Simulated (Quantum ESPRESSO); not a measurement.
# ZnS (F-43m): functionals and potentials for phonons

Wanted: the same phonon run on ZnS (F-43m) at several levels.

Program: Quantum ESPRESSO 7.5. Level of theory: DFT LDA, scalar-relativistic, plane waves, PseudoDojo norm-conserving pseudopotentials. Results are calculated unless marked as measured.

Report form: the programs' logs are mostly left out.

The database entry behind the starting cell differs from later determinations by our own check (about 0.1 % short), so it need not match the best structure at ambient conditions.

## 1. The structure

Symmetry: F-43m, No. 216, cubic system. The conventional cell has a = 5.404 Å, b = 5.404 Å, c = 5.404 Å, α = 90.00°, β = 90.00°, γ = 90.00°. Zn has 4 S at 2.34 Å nearest. Nearest to S lie 4 Zn at 2.34 Å. Farther neighbours and most contacts between anions are not listed.

## 2. A probe with smearing

Before anything dear is run, a loose run with smearing shows whether this is a metal and how far the cell is from rest.

File probe.in:

```
&CONTROL
  calculation = 'scf'
  prefix      = 'x'
  outdir      = './tmp'
  pseudo_dir  = './pseudo'
  tprnfor     = .true.
  tstress     = .true.
  verbosity   = 'high'
/
&SYSTEM
  ibrav       = 0
  nat         = 2
  ntyp        = 2
  ecutwfc     = 84.0
  occupations = 'smearing'
  smearing    = 'gaussian'
  degauss     = 0.01
/
&ELECTRONS
  conv_thr         = 1.0d-07
  mixing_beta      = 0.7
  electron_maxstep = 100
/
ATOMIC_SPECIES
 Zn     65.3800  Zn.upf
 S      32.0600  S.upf
CELL_PARAMETERS angstrom
     0.000000000    2.702000000    2.702000000
     2.702000000    0.000000000    2.702000000
     2.702000000    2.702000000    0.000000000
ATOMIC_POSITIONS crystal
 Zn     0.250000000   0.250000000   0.250000000
 S      0.000000000   0.000000000   0.000000000
K_POINTS automatic
 6 6 6 0 0 0
```

The run is started by

```
$ OMP_NUM_THREADS=1 mpirun -n 4 pw.x -nk 4 -in probe.in > probe.out
```

It took 15 s on 4 MPI ranks of Intel Xeon at 2.50GHz (Skylake/Cascade Lake), shared host.

Read from the output:

```
volume per atom   : 19.73 Å³
pressure          : -4.389 GPa
gap on the k-mesh : 1.857 eV
```

A gap of 1.9 eV opens on this mesh, so the crystal is taken as an insulator; the start stands at -4.4 GPa.

## 3. Relaxation

The relaxation runs at a cutoff a fifth above that of the response, since stress converges more slowly with the basis than frequencies do. Forces and stress are brought to rest with tight thresholds.

File relax.in:

```
&CONTROL
  calculation   = 'vc-relax'
  prefix        = 'x'
  outdir        = './tmp'
  pseudo_dir    = './pseudo'
  tprnfor       = .true.
  tstress       = .true.
  forc_conv_thr = 2.0d-05
  etot_conv_thr = 1.0d-07
  nstep         = 40
/
&SYSTEM
  ibrav       = 0
  nat         = 2
  ntyp        = 2
  ecutwfc     = 101
  occupations = 'fixed'
  nbnd        = 15
/
&ELECTRONS
  conv_thr         = 1.0d-11
  mixing_beta      = 0.7
  electron_maxstep = 100
/
&IONS
/
&CELL
  press_conv_thr = 0.2
/
ATOMIC_SPECIES
 Zn     65.3800  Zn.upf
 S      32.0600  S.upf
CELL_PARAMETERS angstrom
     0.000000000    2.702000000    2.702000000
     2.702000000    0.000000000    2.702000000
     2.702000000    2.702000000    0.000000000
ATOMIC_POSITIONS crystal
 Zn     0.250000000   0.250000000   0.250000000
 S      0.000000000   0.000000000   0.000000000
K_POINTS automatic
 8 8 8 0 0 0
```

The run is started by

```
$ OMP_NUM_THREADS=1 mpirun -n 4 pw.x -nk 4 -in relax.in > relax.out
```

It took 2.5 min on 4 MPI ranks.

The steps of the relaxation:

| step | energy less that of the first step (eV) | largest force (eV/Å) | pressure (GPa) | volume (Å³) |
| --- | --- | --- | --- | --- |
| 1 | 0.0000 | 0.0000 | -4.45 | 39.45 |
| 2 | -0.0204 | 0.0000 | -2.89 | 38.57 |
| 3 | -0.0334 | 0.0000 | -0.21 | 37.26 |
| 4 | -0.0335 | 0.0000 | 0.01 | 37.16 |
| 5 | -0.0335 | 0.0000 | 0.00 | 37.17 |
| 6 | -0.0335 | 0.0000 | 0.00 | 37.17 |

| conventional cell, symmetrised | before | after | change |
| --- | --- | --- | --- |
| a (Å) | 5.404 | 5.298 | -2.0 % |
| b (Å) | 5.404 | 5.298 | -2.0 % |
| c (Å) | 5.404 | 5.298 | -2.0 % |
| volume (Å³/atom) | 19.73 | 18.58 | -5.8 % |

Final coordinates:

```xyz
2
Lattice="0.0000 2.6488 2.6488 2.6488 0.0000 2.6488 2.6488 2.6488 0.0000" Properties=species:S:1:pos:R:3 pbc="T T T"
Zn    1.3244    1.3244    1.3244
S     0.0000    0.0000    0.0000
```

The last row of the table of steps is pw.x's closing run on a basis chosen anew for the final cell, so its energy can jump.

This step gave:

* volume per atom: 18.58 Å³
* pressure: 0.001 GPa
* gap on the k-mesh: 2.123 eV

The volume changes by -5.8 % from the cell with which this run began.

## 4. Self-consistent run for the response

Perturbation theory inherits every error of the wavefunctions, so the threshold is set near the limit of the arithmetic. With a gap, occupations are fixed, which also allows the response to an electric field.

File scf.in:

```
&CONTROL
  calculation = 'scf'
  prefix      = 'x'
  outdir      = './tmp'
  pseudo_dir  = './pseudo'
  tprnfor     = .true.
  tstress     = .true.
/
&SYSTEM
  ibrav       = 0
  nat         = 2
  ntyp        = 2
  ecutwfc     = 84.0
  occupations = 'fixed'
  nbnd        = 15
/
&ELECTRONS
  conv_thr         = 1.0d-12
  mixing_beta      = 0.7
  electron_maxstep = 100
/
ATOMIC_SPECIES
 Zn     65.3800  Zn.upf
 S      32.0600  S.upf
CELL_PARAMETERS angstrom
     0.000000000    2.648769943    2.648769943
     2.648769943    0.000000000    2.648769943
     2.648769943    2.648769943    0.000000000
ATOMIC_POSITIONS crystal
 Zn     0.250000000   0.250000000   0.250000000
 S      0.000000000   0.000000000   0.000000000
K_POINTS automatic
 8 8 8 0 0 0
```

The run is started by

```
$ OMP_NUM_THREADS=1 mpirun -n 4 pw.x -nk 4 -in scf.in > scf.out
```

Wall time 33 s (4 MPI ranks).

The cell stands at 0.001 GPa, close enough for phonons.

## 5. Zone-centre response

At q = 0 one unit cell holds all displacements; symmetry groups them into irreducible representations that are solved one by one. The response to a field gives ε∞ and the Born charges, which polar modes need.

File ph.in:

```
phonons
&INPUTPH
  prefix = 'x'
  outdir = './tmp'
  fildyn = 'g.dyn'
  tr2_ph = 1.0d-18
  epsil  = .true.
/
0.000000000000 0.000000000000 0.000000000000
```

The run is started by

```
$ OMP_NUM_THREADS=1 mpirun -n 4 ph.x -nk 4 -in ph.in > ph.out
```

Elapsed: 13 min, on 4 MPI ranks.

Numbers from this step:

```
miss of the charge sum rule                                       : 0.01921 e
largest acoustic frequency at the zone centre before the sum rule : 2.86 cm⁻¹
highest optical zone-centre mode (no LO-TO term)                  : 291.2 cm⁻¹
lowest optical zone-centre mode                                   : 291.2 cm⁻¹
mean high-frequency dielectric constant                           : 6.348
largest Born charge in size (third of the trace)                  : 1.929 e
```

Born charge (rows field, columns displacement), before the sum rule (e), principal values of the symmetric part by kind of site:

| atom | atoms with these values | low | middle | high | mean |
| --- | --- | --- | --- | --- | --- |
| Zn1 | 1 | 1.91 | 1.91 | 1.91 | 1.91 |
| S2 | 1 | -1.93 | -1.93 | -1.93 | -1.93 |

In full for Zn1:

```
1.91 0.00 0.00
0.00 1.91 0.00
0.00 0.00 1.91
```

High-frequency dielectric tensor:

```
6.35 0.00 0.00
0.00 6.35 0.00
0.00 0.00 6.35
```

The acoustic modes at Γ come out as far as 2.9 cm⁻¹ from zero, where they should vanish, a small numerical error; the Born charges miss their sum rule by 0.019 e, which is good.

## 6. Modes with the sum rule

A rigid shift of the crystal must cost nothing, but grids and finite bases break this; the acoustic sum rule is imposed before the matrix is diagonalised again. With Born charges the intensities follow, and the static dielectric tensor.

File dynmat.in:

```
&INPUT
  fildyn = 'g.dyn'
  asr    = 'simple'
  fileig = 'dynmat.eig'
  lperm  = .true.
/
```

The run is started by

```
$ dynmat.x -in dynmat.in > dynmat.out
```

Run time: 0.95 s. Hardware: 1 thread.

Numbers from this step:

| Item | Value |
| --- | --- |
| mean static dielectric constant | 9.023 |

Unit eigenvectors of the mass-weighted matrix after the sum rule; no LO-TO term. The modes at Γ (shares of kinetic energy by element, %):

| mode | frequency (cm⁻¹) | symmetry | Zn % | S % |
| --- | --- | --- | --- | --- |
| 1 | 0.0 | acoustic | 67 | 33 |
| 2 | 0.0 | acoustic | 67 | 33 |
| 3 | 0.0 | acoustic | 67 | 33 |
| 4 | 291.2 | T2 | 33 | 67 |
| 5 | 291.2 | T2 | 33 | 67 |
| 6 | 291.2 | T2 | 33 | 67 |

Displacements in mode 4 (291.2 cm⁻¹), the largest set to 1:
```
Zn1  0.00 -0.49  0.00
S2   0.00  1.00  0.00
```

Degenerate modes summed, no LO-TO term. Lines of the infrared spectrum (strongest = 100):

| position (cm⁻¹) | lines merged | label | IR intensity, relative |
| --- | --- | --- | --- |
| 291 | 3 | T2 | 100 |

Static dielectric tensor (ions relaxed, fixed cell):

```
9.02 0.00 0.00
0.00 9.02 0.00
0.00 0.00 9.02
```

The rule moves no optical mode by more than 0.1 cm⁻¹.

## 7. Modes along a direction of q (1 0 0)

A longitudinal polar mode sets up a macroscopic field that stiffens it; the term hangs on the direction from which q goes to zero.

File dynmat.in:

```
&INPUT
  fildyn = 'g.dyn'
  asr    = 'simple'
  fileig = 'dynmat.eig'
  q(1)   = 1.0
  q(2)   = 0.0
  q(3)   = 0.0
/
```

The run is started by

```
$ dynmat.x -in dynmat.in > dynmat.out
```

Elapsed: 0.93 s, on 1 thread.

Read from the output:

```yaml
highest_mode_moved_by_the_lo_to_term: 347.1 cm⁻¹
```

Zone-centre frequencies as printed; negative means imaginary. Modes:

| mode | frequency (cm⁻¹) |
| --- | --- |
| 1 | 0 |
| 2 | 0 |
| 3 | 0 |
| 4 | 291.2 |
| 5 | 291.2 |
| 6 | 347.1 |

The field moves one mode, from 291 to 347 cm⁻¹; the others stay.

## 8. Relaxation, PBE, PseudoDojo NC

Each level has its own equilibrium cell, and frequencies belong to that cell.

The potential files change with the level, under the same file names as before.

This step: DFT PBE, scalar-relativistic, plane waves, PseudoDojo norm-conserving pseudopotentials (Quantum ESPRESSO 7.5).

Changes to relax.in since step 3:

```diff
@@ -33,5 +33,5 @@
 CELL_PARAMETERS angstrom
-     0.000000000    2.702000000    2.702000000
-     2.702000000    0.000000000    2.702000000
-     2.702000000    2.702000000    0.000000000
+     0.000000000    2.648769943    2.648769943
+     2.648769943    0.000000000    2.648769943
+     2.648769943    2.648769943    0.000000000
 ATOMIC_POSITIONS crystal
```

The run is started by

```
$ OMP_NUM_THREADS=1 mpirun -n 4 pw.x -nk 4 -in relax.in > relax.out
```

The job ended after 3.9 min (4 MPI ranks; 12 min of CPU time).

Step by step:

| step | energy less that of the first step (eV) | largest force (eV/Å) | pressure (GPa) | volume (Å³) |
| --- | --- | --- | --- | --- |
| 1 | 0.0000 | 0.0000 | 6.92 | 37.17 |
| 2 | -0.0437 | 0.0000 | 3.74 | 38.49 |
| 3 | -0.0642 | 0.0000 | 0.77 | 39.99 |
| 4 | -0.0652 | 0.0000 | 0.06 | 40.39 |
| 5 | -0.0653 | 0.0000 | 0.00 | 40.43 |
| 6 | -0.0653 | 0.0000 | 0.00 | 40.43 |
| 7 | -0.0653 | 0.0000 | 0.00 | 40.43 |

| conventional cell, symmetrised | before | after | change |
| --- | --- | --- | --- |
| a (Å) | 5.298 | 5.448 | +2.8 % |
| b (Å) | 5.298 | 5.448 | +2.8 % |
| c (Å) | 5.298 | 5.448 | +2.8 % |
| volume (Å³/atom) | 18.58 | 20.21 | +8.8 % |

Final coordinates:

```cif
data_structure
_symmetry_space_group_name_H-M 'P 1'
_symmetry_Int_Tables_number 1
_cell_length_a 3.8524
_cell_length_b 3.8524
_cell_length_c 3.8524
_cell_angle_alpha 60.000
_cell_angle_beta 60.000
_cell_angle_gamma 60.000
_cell_volume 40.43
loop_
_atom_site_label
_atom_site_type_symbol
_atom_site_fract_x
_atom_site_fract_y
_atom_site_fract_z
_atom_site_occupancy
Zn1 Zn 0.25000 0.25000 0.25000 1
S2 S 0.00000 0.00000 0.00000 1
```

This step gave:

```yaml
volume_per_atom: 20.21 Å³
pressure: 0.002 GPa
gap_on_the_k_mesh: 2.008 eV
```

The volume changes by +8.8 % from the cell with which this run began.

## 9. Self-consistent run for the response, PBE, PseudoDojo NC

Changes to scf.in since step 4:

```diff
@@ -25,5 +25,5 @@
 CELL_PARAMETERS angstrom
-     0.000000000    2.648769943    2.648769943
-     2.648769943    0.000000000    2.648769943
-     2.648769943    2.648769943    0.000000000
+     0.000000000    2.724032093    2.724032093
+     2.724032093    0.000000000    2.724032093
+     2.724032093    2.724032093    0.000000000
 ATOMIC_POSITIONS crystal
```

The run is started by

```
$ OMP_NUM_THREADS=1 mpirun -n 4 pw.x -nk 4 -in scf.in > scf.out
```

Elapsed: 45 s, on 4 MPI ranks; 2.2 min of CPU time.

This step gave:

* pressure: 0.001 GPa

## 10. Zone-centre response, PBE, PseudoDojo NC

It starts from a fresh copy of the ground state of step 9.

ph.in is that of step 5.

The run is started by

```
$ OMP_NUM_THREADS=1 mpirun -n 4 ph.x -nk 4 -in ph.in > ph.out
```

Run time: 14 min. Hardware: 4 MPI ranks.

Read from the output:

```
miss of the charge sum rule                                       : 0.01443 e
largest acoustic frequency at the zone centre before the sum rule : -2.83 cm⁻¹
highest optical zone-centre mode (no LO-TO term)                  : 259.5 cm⁻¹
lowest optical zone-centre mode                                   : 259.5 cm⁻¹
mean high-frequency dielectric constant                           : 6.089
largest Born charge in size (third of the trace)                  : 2.049 e
```

Born charge (rows field, columns displacement), before the sum rule (e), principal values of the symmetric part by kind of site:

| atom | atoms with these values | low | middle | high | mean |
| --- | --- | --- | --- | --- | --- |
| Zn1 | 1 | 2.03 | 2.03 | 2.03 | 2.03 |
| S2 | 1 | -2.05 | -2.05 | -2.05 | -2.05 |

In full for Zn1:

```
2.03 0.00 0.00
0.00 2.03 0.00
0.00 0.00 2.03
```

The acoustic modes at Γ come out as far as 2.8 cm⁻¹ from zero, where they should vanish, a small numerical error; the Born charges miss their sum rule by 0.014 e, which is good.

## 11. Zone-centre analysis, PBE, PseudoDojo NC

File dynmat.in:

```
&INPUT
  fildyn = 'g.dyn'
  asr    = 'simple'
  fileig = 'dynmat.eig'
  lperm  = .true.
/
```

The run is started by

```
$ dynmat.x -in dynmat.in > dynmat.out
```

The job ended after 0.99 s (1 thread).

Read from the output:

| Quantity | Value |
| --- | --- |
| mean static dielectric constant | 9.591 |

Unit eigenvectors of the mass-weighted matrix after the sum rule; no LO-TO term. The modes at Γ (shares of kinetic energy by element, %):

| mode | frequency (cm⁻¹) | symmetry | Zn % | S % |
| --- | --- | --- | --- | --- |
| 1 | 0.0 | acoustic | 67 | 33 |
| 2 | 0.0 | acoustic | 67 | 33 |
| 3 | 0.0 | acoustic | 67 | 33 |
| 4 | 259.5 | T2 | 33 | 67 |
| 5 | 259.5 | T2 | 33 | 67 |
| 6 | 259.5 | T2 | 33 | 67 |

With PBE and PseudoDojo NC the highest optical mode lies at 260 cm⁻¹, -10.9 % from the first level, in a cell 8.8 % larger.

## 12. A frozen mode, PBE, PseudoDojo NC

The atoms are moved along one mode, by 0.015 Å at most in any Cartesian component, and the restoring forces give its frequency without the response code: a check of the response kernel of this functional.

File frozen.in:

```
&CONTROL
  calculation = 'scf'
  prefix      = 'x'
  outdir      = './tmp'
  pseudo_dir  = './pseudo'
  tprnfor     = .true.
/
&SYSTEM
  ibrav       = 0
  nat         = 2
  ntyp        = 2
  ecutwfc     = 84.0
  occupations = 'fixed'
  nbnd        = 15
/
&ELECTRONS
  conv_thr         = 1.0d-11
  mixing_beta      = 0.7
  electron_maxstep = 100
/
ATOMIC_SPECIES
 Zn     65.3800  Zn.upf
 S      32.0600  S.upf
CELL_PARAMETERS angstrom
     0.000000000    2.724032093    2.724032093
     2.724032093    0.000000000    2.724032093
     2.724032093    2.724032093    0.000000000
ATOMIC_POSITIONS crystal
 Zn     0.248649855   0.251350145   0.248649855
 S      0.002753272  -0.002753272   0.002753272
K_POINTS automatic
 8 8 8 0 0 0
```

The run is started by

```
$ OMP_NUM_THREADS=1 mpirun -n 4 pw.x -nk 4 -in frozen.in > frozen.out
```

The job ended after 2 min (4 MPI ranks).

Numbers from this step:

```
gap on the k-mesh              : 1.989 eV
frequency from the forces      : 259.5 cm⁻¹
frequency from linear response : 259.5 cm⁻¹
```

The forces give 259.5 cm⁻¹ against 259.5 cm⁻¹ from linear response after the sum rule.

## 13. Modes along a direction of q (0 0 1)

File dynmat.in:

```
&INPUT
  fildyn = 'g.dyn'
  asr    = 'simple'
  fileig = 'dynmat.eig'
  q(1)   = 0.0
  q(2)   = 0.0
  q(3)   = 1.0
/
```

The run is started by

```
$ dynmat.x -in dynmat.in > dynmat.out
```

It took 1 s on 1 thread.

Numbers from this step:

* highest mode moved by the LO-TO term: 325.7 cm⁻¹

Zone-centre frequencies as printed; negative means imaginary. Modes:

| mode | frequency (cm⁻¹) |
| --- | --- |
| 1 | 0 |
| 2 | 0 |
| 3 | 0 |
| 4 | 259.5 |
| 5 | 259.5 |
| 6 | 325.7 |

The field moves one mode, from 260 to 326 cm⁻¹; the others stay.

## 14. Relaxing the cell and atoms, PBEsol, PseudoDojo NC

The potential files change with the level, under the same file names as before.

This step: DFT PBEsol, scalar-relativistic, plane waves, PseudoDojo norm-conserving pseudopotentials (Quantum ESPRESSO 7.5).

relax.in is that of step 8.

The run is started by

```
$ OMP_NUM_THREADS=1 mpirun -n 4 pw.x -nk 4 -in relax.in > relax.out
```

Run time: 3.1 min. Hardware: 4 MPI ranks.

Step by step:

| step | energy less that of the first step (eV) | largest force (eV/Å) | pressure (GPa) | volume (Å³) |
| --- | --- | --- | --- | --- |
| 1 | 0.0000 | 0.0000 | 2.88 | 37.17 |
| 2 | -0.0076 | 0.0000 | 1.60 | 37.72 |
| 3 | -0.0112 | 0.0000 | 0.29 | 38.32 |
| 4 | -0.0113 | 0.0000 | 0.01 | 38.46 |
| 5 | -0.0113 | 0.0000 | 0.00 | 38.47 |
| 6 | -0.0113 | 0.0000 | 0.00 | 38.47 |

| conventional cell, symmetrised | before | after | change |
| --- | --- | --- | --- |
| a (Å) | 5.298 | 5.359 | +1.2 % |
| b (Å) | 5.298 | 5.359 | +1.2 % |
| c (Å) | 5.298 | 5.359 | +1.2 % |
| volume (Å³/atom) | 18.58 | 19.23 | +3.5 % |

Final coordinates:

```
CELL_PARAMETERS angstrom
0.00000 2.67930 2.67930
2.67930 0.00000 2.67930
2.67930 2.67930 0.00000
ATOMIC_POSITIONS crystal
Zn 0.25000 0.25000 0.25000
S 0.00000 0.00000 0.00000
```

Numbers from this step:

```yaml
volume_per_atom: 19.23 Å³
pressure: 0 GPa
gap_on_the_k_mesh: 2.083 eV
```

The volume changes by +3.5 % from the cell with which this run began.

(Part 1 of 2 ends here.)

[Host names and launcher messages were left out of these logs when they were recorded.]

[Logs are printed without paths, hosts, clocks, repeated set-up lines and the standing remarks that a program may print on its own settings, such as how far it seeks lower states.]

[Hosts, paths, dates, database ids (printed as entryN), source tags and the programs' standing remarks are cut or masked in the printed files.]
